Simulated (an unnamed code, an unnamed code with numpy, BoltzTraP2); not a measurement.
```
! title: ZnGaAsSe: polar coupling, polarons and model mobilities
! method: DFT PBEsol+D3(BJ), scalar-relativistic, plane waves, PAW
! program: the unnamed code and the unnamed code with numpy post-processing
! settings of one run: cutoff 420 eV, 12×12×12 k-mesh, fixed occupations
! cost: 3 runs, 18 min in all on 2 threads of AMD EPYC 9R45, shared host (the runs of this entry)
! notes: The continuum model cannot tell whether a carrier traps itself on a few atoms, as holes do in many halides and oxides. Two models stand side by side: the polaron model dresses the carrier and counts polar modes alone, while the relaxation-time model keeps the bare mass and adds acoustic and impurity scattering, so their mobilities need not agree. Hellwarth’s formula also reads low where kT is well under the phonon energy, by about 3kT/2ħω. These are closed-form models on parabolic, isotropic bands, good for trends. They leave out intervalley, optical deformation and piezoelectric scattering, so where polar coupling is weak the mobilities can be several times too high, for holes up to ten times. [rest of the remark cut]
! electron polaron: α = 0.0938, binding 3.11 meV, Hellwarth mobility (polar modes) 6420 cm²/Vs at 300 K
! hole polaron: α = 0.293, binding 9.75 meV, Hellwarth mobility (polar modes) 266 cm²/Vs at 300 K
! electron mobility, model, 300 K, 1e17 cm⁻³: 4690 cm²/Vs
! hole mobility, model, 300 K, 1e17 cm⁻³: 260 cm²/Vs
! electron hydrogenic level: 5.33 meV, effective-mass donor or acceptor, conductivity mass and static constant
! electron bohr radius: 109 Å
! hole hydrogenic level: 39.8 meV, effective-mass donor or acceptor, conductivity mass and static constant
! hole bohr radius: 14.6 Å
! Fröhlich estimate of the gap shift: -12.8 meV, zero-point, weak-coupling estimate
! Wannier exciton binding: 7.15, 4.7 meV, with eps_inf and with eps_static
CELL_PARAMETERS angstrom
1.97466 1.14007 6.47672
-1.97466 1.14007 6.47672
0.00000 -2.28014 6.47672
ATOMIC_POSITIONS crystal
Zn 0.99812 0.99812 0.99812
Ga 0.50146 0.50146 0.50146
As 0.87480 0.87480 0.87480
Se 0.37562 0.37562 0.37562
```

[Launcher and loader lines and one remark on files are left out of these logs.]

[Logs are printed without paths, hosts, clocks, repeated set-up lines and the standing remarks that a program may print on its own settings, such as how far it seeks lower states.]

[Hosts, paths, dates, database ids (printed as entryN), source tags and the programs' standing remarks are cut or masked in the printed files.]
